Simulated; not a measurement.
In doubt: masses and optical values from hybrid runs of this build are listed as unsure (in some of the runs), which bears on the screening that GW takes from such a start.

CaTiO3 (Perovskite), computed twice by G0W0.

The structure is orthorhombic, space group Pnma (No. 62). Conventional cell: a = 5.440 Å, b = 7.639 Å, c = 5.380 Å, α = 90.00°, β = 90.00°, γ = 90.00°. Nearest to Ca lie 10 O at 2.36 to 3.05 Å. Nearest to Ti lie 6 O at 1.95 to 1.96 Å. O has 2 Ti at 1.95 Å and 4 Ca at 2.36 to 3.05 Å nearest. Nearest to O lie 2 Ti at 1.96 Å and 3 Ca at 2.38 to 2.66 Å. Farther neighbours and most contacts between anions are not listed.

```xyz
20
Lattice="5.4400 0.0000 0.0000 0.0000 7.6390 0.0000 0.0000 0.0000 5.3800" Properties=species:S:1:pos:R:3 pbc="T T T"
Ca    0.1937    1.9098    0.0349
Ca    5.2463    5.7293    5.3451
Ca    2.5263    5.7293    2.7249
Ca    2.9137    1.9098    2.6551
Ti    2.7200    0.0000    0.0000
Ti    2.7200    3.8195    0.0000
Ti    0.0000    0.0000    2.6900
Ti    0.0000    3.8195    2.6900
O     5.3524    1.9098    3.0725
O     0.0876    5.7293    2.3075
O     2.8076    5.7293    0.3825
O     2.6324    1.9098    4.9975
O     1.5711    0.2849    1.5586
O     3.8689    4.1044    3.8214
O     1.1489    7.3541    4.2486
O     4.2911    3.5346    1.1314
O     3.8689    7.3541    3.8214
O     1.5711    3.5346    1.5586
O     4.2911    0.2849    1.1314
O     1.1489    4.1044    4.2486
```

The cell and positions come from the Crystallography Open Database and are kept as given unless a step says otherwise. PAW set soft_2, made with PBE.

The first (start LDA, 4×2×4 mesh, 433 empty bands, screening to 90 eV; 1 × NVIDIA H100 80GB HBM3 with 8 threads of AMD EPYC 7R13 (Zen 3), shared host) gave, on its mesh: starting gap 2.33 eV, G0W0 gap 4.04 eV, RPA ε∞ (mean) 6.41, 20 s.

The second gave: starting gap 3.91 eV, G0W0 gap 4.37 eV, RPA ε∞ (mean) 4.45, 73 s.

Q: What was changed in the input? Choose among start, files, mesh, bands and cutoff, frequency model or another key.

Changed: start from LDA to HSE06. A jump of this size in the start, with ε∞ moving the other way, marks another functional. Other changes could give like numbers; this is the one that was made.

Limits: not at the basis limit; coarse k mesh.

[Paths, hosts, dates, memory and timing lines, banners, echoed tables and standing remarks are left out of the program output.]

[Logs are printed without paths, hosts, clocks, repeated set-up lines and the standing remarks that a program may print on its own settings, such as how far it seeks lower states.]

[Runs of the session that timed out or met a known fault of the program may be left out.]

[Cells called generated may have been cut or substituted from an entry of the Crystallography Open Database or the Materials Project.]

[Hosts, paths, dates, database ids (printed as entryN), source tags and the programs' standing remarks are cut or masked in the printed files.]
